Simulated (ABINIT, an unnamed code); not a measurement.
In doubt: a PseudoDojo file used here is known to give poor structures and forces, which bears on pressures, cells, forces and phonons.

Two runs on Cu2WS4 (P-42m).

```cif
data_structure
_symmetry_space_group_name_H-M 'P 1'
_symmetry_Int_Tables_number 1
_cell_length_a 5.4140
_cell_length_b 5.4140
_cell_length_c 5.4839
_cell_angle_alpha 90.000
_cell_angle_beta 90.000
_cell_angle_gamma 90.000
_cell_volume 160.74
loop_
_atom_site_label
_atom_site_type_symbol
_atom_site_fract_x
_atom_site_fract_y
_atom_site_fract_z
_atom_site_occupancy
Cu1 Cu 0.00000 0.50000 0.00000 1
Cu2 Cu 0.50000 0.00000 0.00000 1
W3 W 0.00000 0.00000 0.00000 1
S4 S 0.23815 0.76185 0.23519 1
S5 S 0.76185 0.76185 0.76481 1
S6 S 0.23815 0.23815 0.76481 1
S7 S 0.76185 0.23815 0.23519 1
```

The cell and positions are those that the Materials Project relaxed with its own functionals (PBE, PBE+U or r2SCAN), kept fixed. Spin-orbit coupling is left out unless a run names it.

The first (ABINIT, G0W0 on LDA, norm-conserving files, 2×2×2 mesh, 172 bands, screening to 141.5 eV, Godby-Needs plasmon pole) moved the gap on the mesh from 1.37 eV to 2.72 eV.

Question: What gap does the second give (unnamed code, G0W0 on LDA, norm-conserving files, 2×2×2 mesh, 172 bands, screening to 141.5 eV, contour deformation)?

2.65 eV, that is −0.07 eV from the first. These two treatments agree here; that need not hold for other pole counts or grids.

In the G0W0 run levels were corrected at 3 k points alone, so a gap called «on the mesh» is the least over those, and an edge elsewhere would be missed.

The 2×2×2 mesh is coarse for this cell (its supercell is 11 Å along the shortest edge). The RPA ε∞ on it, from the LDA start, is 3.95 and 6.70; such meshes misread the long-range screening, most where the gap is narrow.

Wall times in the study that this comes from, which may hold more runs than are used here (LDA, Cu2WS4, 7 atoms), on shared hosts:

| program | run | k-mesh | cutoff | bands | empty bands | screening cutoff | frequencies | hardware | wall time |
| --- | --- | --- | --- | --- | --- | --- | --- | --- | --- |
| unnamed code | G0W0 | 2×2×2 | 1034 eV | – | 134 | 141.5 eV | contour deformation | 4 threads of Intel Xeon 6975P-C (Granite Rapids) | 14 s |

Each time is that of one step. Some steps read the files of earlier runs, which need not all be listed here.

[Paths, hosts, dates, memory and timing lines, banners, echoed tables and standing remarks are left out of the program output.]

[Logs are printed without paths, hosts, clocks, repeated set-up lines and the standing remarks that a program may print on its own settings, such as how far it seeks lower states.]

[Runs of the session that timed out or met a known fault of the program may be left out.]

[Hosts, paths, dates, database ids (printed as entryN), source tags and the programs' standing remarks are cut or masked in the printed files.]

[G0W0 gaps are taken among the corrected bands and points alone; a level outside them can change the order at an edge.]

[Where the unnamed code stands beside ABINIT at settings called matched, ABINIT's density can come from a denser mesh and the files from another edition; pairs whose starting gaps differed by over 0.03 eV were left out, so agreement reads better than it is.]
